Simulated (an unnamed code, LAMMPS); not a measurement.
# Charge trapping in a frame of Zn2+ PF6- in dimethyl carbonate and dimethyl sulfoxide from 300 K (135 atoms)

Does an extra electron or hole in a frame of Zn2+ PF6- in dimethyl carbonate and dimethyl sulfoxide from 300 K (135 atoms) stay spread out, or do the atoms trap it?

Method: Kohn-Sham DFT, PBE+D4, PAW (set soft_2), plane waves, in the unnamed code.

## Step 1: The structure

The cell holds 135 atoms: 27 C, 21 O, 66 H, 6 S, 2 P, 12 F and 1 Zn. Cell: a = 11.755 Å, b = 11.755 Å, c = 11.755 Å, α = 90.0°, β = 90.0°, γ = 90.0°. 5 dimethyl carbonate, 6 dimethyl sulfoxide, 1 Zn2+, 2 PF6- placed at random, at 1.3 g/cm³; overlaps pushed apart, then 10 ps at 550 K with stiff harmonic cages for PF6 and BF4 with UFF radii; divalent ions of Li, Roberts, Chakravorty and Merz (J. Chem. Theory Comput. 9, 2733 (2013)); MMFF94 bonds, angles, torsions, charges and radii (Halgren, J. Comput. Chem. 17, 490 (1996)) in harmonic and 12-6 forms; charges of ions scaled by 0.8. Snapshot after 30 ps at 300 K and fixed volume.

What the set-up can't give: The network of contacts between molecules at the start is that of the classical potential that made the cell, and needn't be the one that DFT or experiment would give. Sampling is at Γ alone, for a cell whose shortest periodic width is 12 Å. The liquid is relaxed first, so the results are those of a frozen frame at zero temperature.

## Step 2: Single point at the start

The forces at the start show how far the geometry lies from a minimum of this functional.

input.yaml

```yaml
crystal:
  lattice:
    - [11.7547, 0.0, 0.0]
    - [0.0, 11.7547, 0.0]
    - [0.0, 0.0, 11.7547]
  atoms:
    - { symbol: C, position: [0.41332, 0.33491, 0.13318] }
    - { symbol: O, position: [0.37687, 0.41001, 0.22101] }
    - { symbol: C, position: [0.45737, 0.48231, 0.26048] }
    - { symbol: O, position: [0.55131, 0.4925, 0.22117] }
    - { symbol: O, position: [0.41682, 0.53954, 0.34612] }
    - { symbol: C, position: [0.48987, 0.61645, 0.39584] }
    - { symbol: H, position: [0.47662, 0.2779, 0.16524] }
    - { symbol: H, position: [0.44885, 0.38157, 0.05799] }
    - { symbol: H, position: [0.33263, 0.29162, 0.11372] }
    - { symbol: H, position: [0.45495, 0.70207, 0.39652] }
    - { symbol: H, position: [0.49913, 0.59179, 0.47899] }
    - { symbol: H, position: [0.57199, 0.62247, 0.35038] }
    - { symbol: C, position: [0.84379, 0.66436, 0.84255] }
    - { symbol: O, position: [0.90513, 0.5696, 0.8875] }
    - { symbol: C, position: [0.96487, 0.50811, 0.80413] }
    - { symbol: O, position: [0.96954, 0.52646, 0.70499] }
    - { symbol: O, position: [0.02709, 0.42825, 0.86196] }
    - { symbol: C, position: [0.08283, 0.35166, 0.78273] }
    - { symbol: H, position: [0.8521, 0.67479, 0.74985] }
    - { symbol: H, position: [0.86914, 0.7392, 0.88829] }
    - { symbol: H, position: [0.75135, 0.65147, 0.86309] }
    - { symbol: H, position: [0.11975, 0.28241, 0.83352] }
    - { symbol: H, position: [0.02344, 0.32047, 0.72168] }
    - { symbol: H, position: [0.1553, 0.39448, 0.74304] }
    - { symbol: C, position: [0.51859, 0.92585, 0.76608] }
    - { symbol: O, position: [0.59953, 0.98989, 0.7063] }
    - { symbol: C, position: [0.57672, 0.9983, 0.59231] }
    - { symbol: O, position: [0.49397, 0.9616, 0.53917] }
    - { symbol: O, position: [0.66914, 0.05123, 0.5529] }
    - { symbol: C, position: [0.65533, 0.0758, 0.43665] }
    - { symbol: H, position: [0.43358, 0.96016, 0.78024] }
    - { symbol: H, position: [0.54222, 0.90547, 0.85351] }
    [... 97 atom lines left out ...]
    - { symbol: F, position: [0.01965, 0.0614, 0.87413] }
    - { symbol: F, position: [0.98836, 0.101, 0.05839] }
    - { symbol: F, position: [0.90299, 0.944, 0.96987] }
    - { symbol: F, position: [0.02979, 0.91374, 0.10488] }
    - { symbol: F, position: [0.09217, 0.88974, 0.92782] }
    - { symbol: Zn, position: [0.07551, 0.81924, 0.26634] }
kpoints:
  mp_grid: { grid: [1, 1, 1] }
hamiltonian:
  xc: pbe
  dispersion: d4
scf:
  occupations: { method: fixed }
output:
  forces: true
```

The run is started by

```bash
dft run input.yaml --threads 4 --pin off --max-ram 12288MiB --backend cpu --events-out ev --progress --plain --runs-dir out
```

Numbers of over 12 decimals in the logs are rounded to 6 here.

The program printed:

```text
[...]
Pseudopotentials: kind: paw
Pseudopotential: C, paw, valence charge 4, recommended cutoff 420 eV (normal), C.paw
Pseudopotential: O, paw, valence charge 6, recommended cutoff 420 eV (normal), O.paw
Pseudopotential: H, paw, valence charge 1, recommended cutoff 420 eV (normal), H.paw
Pseudopotential: S, paw, valence charge 6, recommended cutoff 420 eV (normal), S.paw
Pseudopotential: P, paw, valence charge 5, recommended cutoff 420 eV (normal), P.paw
Pseudopotential: F, paw, valence charge 7, recommended cutoff 420 eV (normal), F.paw
Pseudopotential: Zn, paw, valence charge 12, recommended cutoff 420 eV (normal), Zn.paw
[... 5 lines on functional and potentials left out ...]
Crystal: 135 atoms, lattice volume = 1624.182 Å³
Basis set: ecut = 420 eV, 31559 PW (Γ), exchange–correlation on 160×160×160 points (8 copies of the dense FFT grid, shifted against one another)
Bands: 356, of which v1, the nominal top of the filled ones, is band 221 counted from 1 (220 counted from 0)
Symmetry: 1 space group operations
Space group: P1 (ITA 1), of the structure as read, at distance tolerance 1.2e-4 Å
k-points: 1
[... 15 lines on functional and potentials left out ...]
Initial density: superposition of atomic densities (neutral atoms: chi_scale 0, normalization atom), corrected by the library's trained network
Initial wavefunctions: pseudopotential atomic-orbital guess
[...]
SCF iter   1: F=—  HF=-39685.573713 eV  |F-HF|=—  |Δ(HF+E_count)|=         —  Δρ=5.77e-3  dr2=7.54e-1  ethr=1.77e-3  ⟨swp⟩=6.0  Hψ=1158  notcnv=0  defer=133
preconditioner: auto → Resta (q_TF=auto, 2.196 Å⁻¹)  ε∞=2.5  [insulator: Δε(μ)=4.458 eV  Ē_g=15.521 eV  n_scr=256 (ndim 8)  ℏωp=18.8 eV  f_vac=0.290  ε∞_Penn≈2.5]
SCF iter   2: F=—  HF=-39685.415331 eV  |F-HF|=—  |Δ(HF+E_count)|=   1.58e-1  Δρ=3.28e-3  dr2=1.71e-1  ethr=1.71e-4  ⟨swp⟩=3.0  Hψ=570  notcnv=0  defer=133
SCF iter   3: F=—  HF=-39685.393426 eV  |F-HF|=—  |Δ(HF+E_count)|=   2.19e-2  Δρ=1.43e-3  dr2=5.90e-2  ethr=3.88e-5  ⟨swp⟩=3.0  Hψ=430  notcnv=0  defer=64
automatic band count: iteration 3 solves 287 bands in place of 356: the levels show a gap, and the empty bands left out lie too high to hold charge; the band table lists the bands solved (type scf.n_extra_bands for more)
SCF iter   4: F=—  HF=-39685.382840 eV  |F-HF|=—  |Δ(HF+E_count)|=   1.06e-2  Δρ=4.56e-4  dr2=5.78e-3  ethr=1.33e-5  ⟨swp⟩=4.0  Hψ=422  notcnv=0  defer=64
SCF iter   5: F=—  HF=-39685.381689 eV  |F-HF|=—  |Δ(HF+E_count)|=   1.15e-3  Δρ=2.50e-4  dr2=1.13e-3  ethr=1.31e-6  ⟨swp⟩=2.0  Hψ=486  notcnv=0  defer=64
[...]
SCF iter  10: F=—  HF=-39685.381884 eV  |F-HF|=—  |Δ(HF+E_count)|=   9.53e-8  Δρ=2.72e-6  dr2=1.21e-7  ethr=2.26e-11  ⟨swp⟩=5.0  Hψ=968  notcnv=0
SCF iter  11: F=-39685.381884 eV  HF=-39685.381884 eV  |F-HF|=1.46e-8  |Δ(HF+E_count)|=   6.87e-9  Δρ=1.23e-6  dr2=2.31e-8  ethr=2.26e-11  ⟨swp⟩=5.0  Hψ=914  notcnv=0
SCF 1 converged in 11 iterations: F = -39685.381884 eV  dr2 = 2.31e-8
[...]
SCF converged after 11 iterations
Free energy (F): -39685.381884 eV
Harris-Foulkes:  -39685.381884 eV  (|F-HF|=1.46e-8)
Internal energy: -39685.381884 eV  (E = F + TS)
E sigma→0 (E₀):  -39685.381884 eV
Fermi energy:    -0.140905 eV
--- Per-component energies (eV) ---
[...]
Σ components = -39685.381884   (vs F -39685.381884, Δ=0.00e0)
--- Forces (eV/Å), atoms counted from 1 ---
  atom   1  C     -0.55082477     0.54988108    -0.97694890
  atom   2  O     -0.10042197     0.76439704     0.88133894
  atom   3  C     -0.13662855    -0.96006989    -1.39636287
  atom   4  O      1.09335166    -0.17728953    -0.66330703
[...]
atom 135  Zn    -0.74487525     0.45848403    -0.42562072
  max |Σ_I F_I| component: 9.72e-5 eV/Å
```

Run time: 23 s. Hardware: 4 threads of Intel Xeon at 2.80GHz (Skylake/Cascade Lake), shared host; peak memory 1.9 GiB; 79 s of CPU time.

Reading the cycles: dr2 is the Hartree energy of the density residual (eV), the measure of convergence; HF is the Harris–Foulkes estimate of the energy, which meets the free energy F at convergence.

The r.m.s. force at the start is 0.93 eV/Å.

## Step 3: Relaxation

The atoms are relaxed in the fixed cell, aiming at the force tolerance of the input.

input.yaml

```yaml
crystal:
  lattice:
    - [11.7547, 0.0, 0.0]
    - [0.0, 11.7547, 0.0]
    - [0.0, 0.0, 11.7547]
  atoms:
    [... the 135 atom lines of step 2 ...]
kpoints:
  mp_grid: { grid: [1, 1, 1] }
hamiltonian:
  xc: pbe
  dispersion: d4
scf:
  occupations: { method: fixed }
output:
  forces: true
relax:
  f_tol: 0.06
  max_steps: 150
```

The program printed:

```text
[...]
Crystal: 135 atoms, lattice volume = 1624.182 Å³
Basis set: ecut = 420 eV, 31559 PW (Γ), exchange–correlation on 160×160×160 points (8 copies of the dense FFT grid, shifted against one another)
Bands: 356, of which v1, the nominal top of the filled ones, is band 221 counted from 1 (220 counted from 0)
Symmetry: 1 space group operations
[...]
k-points: 1
[...]
SCF iter   1: F=—  HF=-39685.573713 eV  |F-HF|=—  |Δ(HF+E_count)|=         —  Δρ=5.77e-3  dr2=7.54e-1  ethr=1.77e-3  ⟨swp⟩=6.0  Hψ=1158  notcnv=0  defer=133
[...]
SCF iter   7: F=-39685.381870 eV  HF=-39685.381884 eV  |F-HF|=1.35e-5  |Δ(HF+E_count)|=   3.94e-5  Δρ=4.45e-5  dr2=3.20e-5  ethr=2.04e-8  ⟨swp⟩=3.0  Hψ=991  notcnv=0
SCF 1 converged in 7 iterations: F = -39685.381870 eV  dr2 = 3.20e-5
[...]
relax step   1: F+E_penalty+E_count = -39685.38187048 eV  Δ(F+E_penalty+E_count) = +0.000e0 eV  max|allowed force component| = 4.578e0 eV/Å  Δτ_max = 0.0000 Å  (7 SCF iters, dr2 threshold 9.00e-5 eV, accepted)
[... from here on, the SCF cycles and remarks between the steps are left out ...]
relax step   2: F+E_penalty+E_count = -39690.06239956 eV  Δ(F+E_penalty+E_count) = -4.681e0 eV  max|allowed force component| = 3.319e0 eV/Å  Δτ_max = 0.1948 Å  (7 SCF iters, dr2 threshold 1.00e-4 eV, accepted)
relax step   3: F+E_penalty+E_count = -39691.58093986 eV  Δ(F+E_penalty+E_count) = -1.519e0 eV  max|allowed force component| = 1.737e0 eV/Å  Δτ_max = 0.1946 Å  (7 SCF iters, dr2 threshold 1.00e-4 eV, accepted)
relax step   4: F+E_penalty+E_count = -39692.18518858 eV  Δ(F+E_penalty+E_count) = -6.042e-1 eV  max|allowed force component| = 1.039e0 eV/Å  Δτ_max = 0.1941 Å  (7 SCF iters, dr2 threshold 1.00e-4 eV, accepted)
relax step   5: F+E_penalty+E_count = -39692.53178607 eV  Δ(F+E_penalty+E_count) = -3.466e-1 eV  max|allowed force component| = 7.636e-1 eV/Å  Δτ_max = 0.1948 Å  (7 SCF iters, dr2 threshold 1.00e-4 eV, accepted)
relax step   6: F+E_penalty+E_count = -39692.81095355 eV  Δ(F+E_penalty+E_count) = -2.792e-1 eV  max|allowed force component| = 4.331e-1 eV/Å  Δτ_max = 0.1960 Å  (6 SCF iters, dr2 threshold 1.00e-4 eV, accepted)
relax step   7: F+E_penalty+E_count = -39693.01646615 eV  Δ(F+E_penalty+E_count) = -2.055e-1 eV  max|allowed force component| = 3.917e-1 eV/Å  Δτ_max = 0.1916 Å  (6 SCF iters, dr2 threshold 6.03e-5 eV, accepted)
relax step   8: F+E_penalty+E_count = -39693.18944555 eV  Δ(F+E_penalty+E_count) = -1.730e-1 eV  max|allowed force component| = 4.380e-1 eV/Å  Δτ_max = 0.1968 Å  (7 SCF iters, dr2 threshold 4.93e-5 eV, accepted)
relax step   9: F+E_penalty+E_count = -39693.30193734 eV  Δ(F+E_penalty+E_count) = -1.125e-1 eV  max|allowed force component| = 3.452e-1 eV/Å  Δτ_max = 0.1901 Å  (6 SCF iters, dr2 threshold 1.00e-4 eV, accepted)
relax step  10: F+E_penalty+E_count = -39693.37627430 eV  Δ(F+E_penalty+E_count) = -7.434e-2 eV  max|allowed force component| = 3.906e-1 eV/Å  Δτ_max = 0.1938 Å  (6 SCF iters, dr2 threshold 7.41e-5 eV, accepted)
relax step  11: F+E_penalty+E_count = -39693.42137509 eV  Δ(F+E_penalty+E_count) = -4.510e-2 eV  max|allowed force component| = 4.004e-1 eV/Å  Δτ_max = 0.1919 Å  (6 SCF iters, dr2 threshold 9.48e-5 eV, accepted)
relax step  12: F+E_penalty+E_count = -39693.46673741 eV  Δ(F+E_penalty+E_count) = -4.536e-2 eV  max|allowed force component| = 2.726e-1 eV/Å  Δτ_max = 0.1723 Å  (6 SCF iters, dr2 threshold 1.00e-4 eV, accepted)
relax step  13: F+E_penalty+E_count = -39693.50424613 eV  Δ(F+E_penalty+E_count) = -3.751e-2 eV  max|allowed force component| = 1.782e-1 eV/Å  Δτ_max = 0.1591 Å  (7 SCF iters, dr2 threshold 3.45e-5 eV, accepted)
relax step  14: F+E_penalty+E_count = -39693.53229256 eV  Δ(F+E_penalty+E_count) = -2.805e-2 eV  max|allowed force component| = 1.991e-1 eV/Å  Δτ_max = 0.1873 Å  (8 SCF iters, dr2 threshold 1.36e-5 eV, accepted)
relax step  15: F+E_penalty+E_count = -39693.55245622 eV  Δ(F+E_penalty+E_count) = -2.016e-2 eV  max|allowed force component| = 2.478e-1 eV/Å  Δτ_max = 0.1909 Å  (8 SCF iters, dr2 threshold 1.69e-5 eV, accepted)
relax step  16: F+E_penalty+E_count = -39693.56734999 eV  Δ(F+E_penalty+E_count) = -1.489e-2 eV  max|allowed force component| = 1.931e-1 eV/Å  Δτ_max = 0.0935 Å  (6 SCF iters, dr2 threshold 6.14e-5 eV, accepted)
relax step  17: F+E_penalty+E_count = -39693.58281200 eV  Δ(F+E_penalty+E_count) = -1.546e-2 eV  max|allowed force component| = 1.783e-1 eV/Å  Δτ_max = 0.1198 Å  (7 SCF iters, dr2 threshold 2.26e-5 eV, accepted)
relax step  18: F+E_penalty+E_count = -39693.59096371 eV  Δ(F+E_penalty+E_count) = -8.152e-3 eV  max|allowed force component| = 1.836e-1 eV/Å  Δτ_max = 0.1033 Å  (7 SCF iters, dr2 threshold 1.93e-5 eV, accepted)
relax step  19: F+E_penalty+E_count = -39693.59983091 eV  Δ(F+E_penalty+E_count) = -8.867e-3 eV  max|allowed force component| = 7.690e-2 eV/Å  Δτ_max = 0.0498 Å  (6 SCF iters, dr2 threshold 2.88e-5 eV, accepted)
relax step  20: F+E_penalty+E_count = -39693.60850571 eV  Δ(F+E_penalty+E_count) = -8.675e-3 eV  max|allowed force component| = 7.040e-2 eV/Å  Δτ_max = 0.0837 Å  (10 SCF iters, accepted)
relax step  21: F+E_penalty+E_count = -39693.61493226 eV  Δ(F+E_penalty+E_count) = -6.427e-3 eV  max|allowed force component| = 7.633e-2 eV/Å  Δτ_max = 0.1104 Å  (10 SCF iters, accepted)
relax step  22: F+E_penalty+E_count = -39693.62094598 eV  Δ(F+E_penalty+E_count) = -6.014e-3 eV  max|allowed force component| = 1.049e-1 eV/Å  Δτ_max = 0.1050 Å  (7 SCF iters, dr2 threshold 4.88e-6 eV, accepted)
relax step  23: F+E_penalty+E_count = -39693.62759457 eV  Δ(F+E_penalty+E_count) = -6.649e-3 eV  max|allowed force component| = 1.428e-1 eV/Å  Δτ_max = 0.1009 Å  (7 SCF iters, dr2 threshold 1.10e-5 eV, accepted)
relax step  24: F+E_penalty+E_count = -39693.63544103 eV  Δ(F+E_penalty+E_count) = -7.846e-3 eV  max|allowed force component| = 2.019e-1 eV/Å  Δτ_max = 0.1092 Å  (7 SCF iters, dr2 threshold 2.04e-5 eV, accepted)
relax step  25: F+E_penalty+E_count = -39693.63651648 eV  Δ(F+E_penalty+E_count) = -1.075e-3 eV  max|allowed force component| = 3.944e-1 eV/Å  Δτ_max = 0.1484 Å  (7 SCF iters, dr2 threshold 4.08e-5 eV, accepted)
relax step  26: F+E_penalty+E_count = -39693.65213520 eV  Δ(F+E_penalty+E_count) = -1.562e-2 eV  max|allowed force component| = 2.180e-1 eV/Å  Δτ_max = 0.0545 Å  (5 SCF iters, dr2 threshold 1.00e-4 eV, accepted)
[...]
relax step  29: F+E_penalty+E_count = -39693.67828186 eV  Δ(F+E_penalty+E_count) = -1.193e-6 eV  max|allowed force component| = 5.210e-2 eV/Å  Δτ_max = 0.0000 Å  (4 SCF iters, accepted)
relax step  30: F+E_penalty+E_count = -39693.69086042 eV  Δ(F+E_penalty+E_count) = -1.258e-2 eV  max|allowed force component| = 1.842e-1 eV/Å  Δτ_max = 0.1953 Å  (10 SCF iters, accepted)
[...]
relax step  32: F+E_penalty+E_count = -39693.71240294 eV  Δ(F+E_penalty+E_count) = -1.284e-2 eV  max|allowed force component| = 2.916e-1 eV/Å  Δτ_max = 0.1309 Å  (6 SCF iters, dr2 threshold 6.43e-5 eV, accepted)
relax step  33: F+E_penalty+E_count = -39693.72457501 eV  Δ(F+E_penalty+E_count) = -1.217e-2 eV  max|allowed force component| = 2.262e-1 eV/Å  Δτ_max = 0.1282 Å  (6 SCF iters, dr2 threshold 8.50e-5 eV, accepted)
relax step  34: F+E_penalty+E_count = -39693.72826809 eV  Δ(F+E_penalty+E_count) = -3.693e-3 eV  max|allowed force component| = 3.741e-1 eV/Å  Δτ_max = 0.1336 Å  (7 SCF iters, dr2 threshold 3.08e-5 eV, accepted)
relax step  35: F+E_penalty+E_count = -39693.73854516 eV  Δ(F+E_penalty+E_count) = -1.028e-2 eV  max|allowed force component| = 3.078e-1 eV/Å  Δτ_max = 0.0873 Å  (5 SCF iters, dr2 threshold 8.43e-5 eV, accepted)
relax step  36: F+E_penalty+E_count = -39693.74928341 eV  Δ(F+E_penalty+E_count) = -1.074e-2 eV  max|allowed force component| = 1.797e-1 eV/Å  Δτ_max = 0.0383 Å  (5 SCF iters, dr2 threshold 6.41e-5 eV, accepted)
relax step  37: F+E_penalty+E_count = -39693.76107107 eV  Δ(F+E_penalty+E_count) = -1.179e-2 eV  max|allowed force component| = 6.118e-2 eV/Å  Δτ_max = 0.0718 Å  (7 SCF iters, dr2 threshold 1.10e-5 eV, accepted)
relax step  38: F+E_penalty+E_count = -39693.76961988 eV  Δ(F+E_penalty+E_count) = -8.549e-3 eV  max|allowed force component| = 9.154e-2 eV/Å  Δτ_max = 0.1070 Å  (9 SCF iters, accepted)
relax step  39: F+E_penalty+E_count = -39693.77509727 eV  Δ(F+E_penalty+E_count) = -5.477e-3 eV  max|allowed force component| = 3.611e-1 eV/Å  Δτ_max = 0.1942 Å  (10 SCF iters, accepted)
relax step  40: F+E_penalty+E_count = -39693.78367354 eV  Δ(F+E_penalty+E_count) = -8.576e-3 eV  max|allowed force component| = 1.415e-1 eV/Å  Δτ_max = 0.0285 Å  (5 SCF iters, dr2 threshold 1.00e-4 eV, accepted)
relax step  41: F+E_penalty+E_count = -39693.78719990 eV  Δ(F+E_penalty+E_count) = -3.526e-3 eV  max|allowed force component| = 5.505e-2 eV/Å  Δτ_max = 0.0619 Å  (9 SCF iters, accepted)
relax step  42: F+E_penalty+E_count = -39693.79416068 eV  Δ(F+E_penalty+E_count) = -6.961e-3 eV  max|allowed force component| = 9.423e-2 eV/Å  Δτ_max = 0.1361 Å  (9 SCF iters, accepted)
relax step  43: F+E_penalty+E_count = -39693.79634868 eV  Δ(F+E_penalty+E_count) = -2.188e-3 eV  max|allowed force component| = 2.710e-1 eV/Å  Δτ_max = 0.1956 Å  (9 SCF iters, accepted)
relax step  44: F+E_penalty+E_count = -39693.80149862 eV  Δ(F+E_penalty+E_count) = -5.150e-3 eV  max|allowed force component| = 1.257e-1 eV/Å  Δτ_max = 0.0262 Å  (5 SCF iters, dr2 threshold 7.35e-5 eV, accepted)
relax step  45: F+E_penalty+E_count = -39693.80435875 eV  Δ(F+E_penalty+E_count) = -2.860e-3 eV  max|allowed force component| = 4.920e-2 eV/Å  Δτ_max = 0.0260 Å  (9 SCF iters, accepted)
SCF converged after 9 iterations
Free energy (F): -39693.804359 eV
[...]
Internal energy: -39693.804359 eV  (E = F + TS)
E sigma→0 (E₀):  -39693.804359 eV
Fermi energy:    -0.192060 eV
[...]
--- Forces (eV/Å), atoms counted from 1 ---
  atom   1  C     -0.00183004     0.00134182     0.00166833
  atom   2  O      0.00929744    -0.00548620     0.00859350
  atom   3  C      0.00869947     0.02574360    -0.03077281
  atom   4  O     -0.00673151    -0.01082947     0.01121870
  atom   5  O      0.00337087    -0.00590762     0.00936236
  atom   6  C     -0.00798642    -0.00459422    -0.00727006
  atom   7  H     -0.00101611     0.00009485    -0.00063102
  atom   8  H     -0.00011117     0.00096917     0.00130668
  atom   9  H      0.00088707     0.00072946    -0.00019585
  atom  10  H     -0.00153058     0.00061081     0.00170156
  atom  11  H      0.00069039     0.00136494     0.00089390
  atom  12  H      0.00128999     0.00019585    -0.00083737
  atom  13  C      0.01564888    -0.03129003    -0.00427697
  atom  14  O      0.00409075     0.00543797    -0.03262860
[...]
atom 134  F     -0.00377406     0.00750227     0.00282224
  atom 135  Zn    -0.00469660     0.00190979     0.01375688
  max |Σ_I F_I| component: 4.85e-5 eV/Å
--- Relaxed structure (45 steps of the walk, 45 accepted, 0 SCFs on fresh bases) ---
  F+E_penalty+E_count = -39693.80435875 eV   max|allowed force component| = 4.920e-2 eV/Å
  atoms:
    - { symbol: C, position: [0.502394, 0.446859, 0.102522] }
    - { symbol: O, position: [0.443747, 0.505972, 0.193748] }
    - { symbol: C, position: [0.511806, 0.559265, 0.268699] }
    - { symbol: O, position: [0.615056, 0.566050, 0.263515] }
[...]
- { symbol: Zn, position: [0.068259, 0.806682, 0.344350] }
```

Run time: 17 min. Hardware: 4 threads; peak memory 1.9 GiB.

The relaxation converged after 45 steps, 8.42 eV below its start, with a largest force component of 0.049 eV/Å.

[end of part 1 of 4]

[Logs are printed without paths, hosts, clocks, repeated set-up lines and the standing remarks that a program may print on its own settings, such as how far it seeks lower states.]

[Hosts, paths, dates, database ids (printed as entryN), source tags and the programs' standing remarks are cut or masked in the printed files.]

[The MMFF94 radii named for the starting cell were scaled by 0.96; in molecules described by MMFF94, hydrogen bound to N, O or S took a small fixed 12-6 site in their place.]
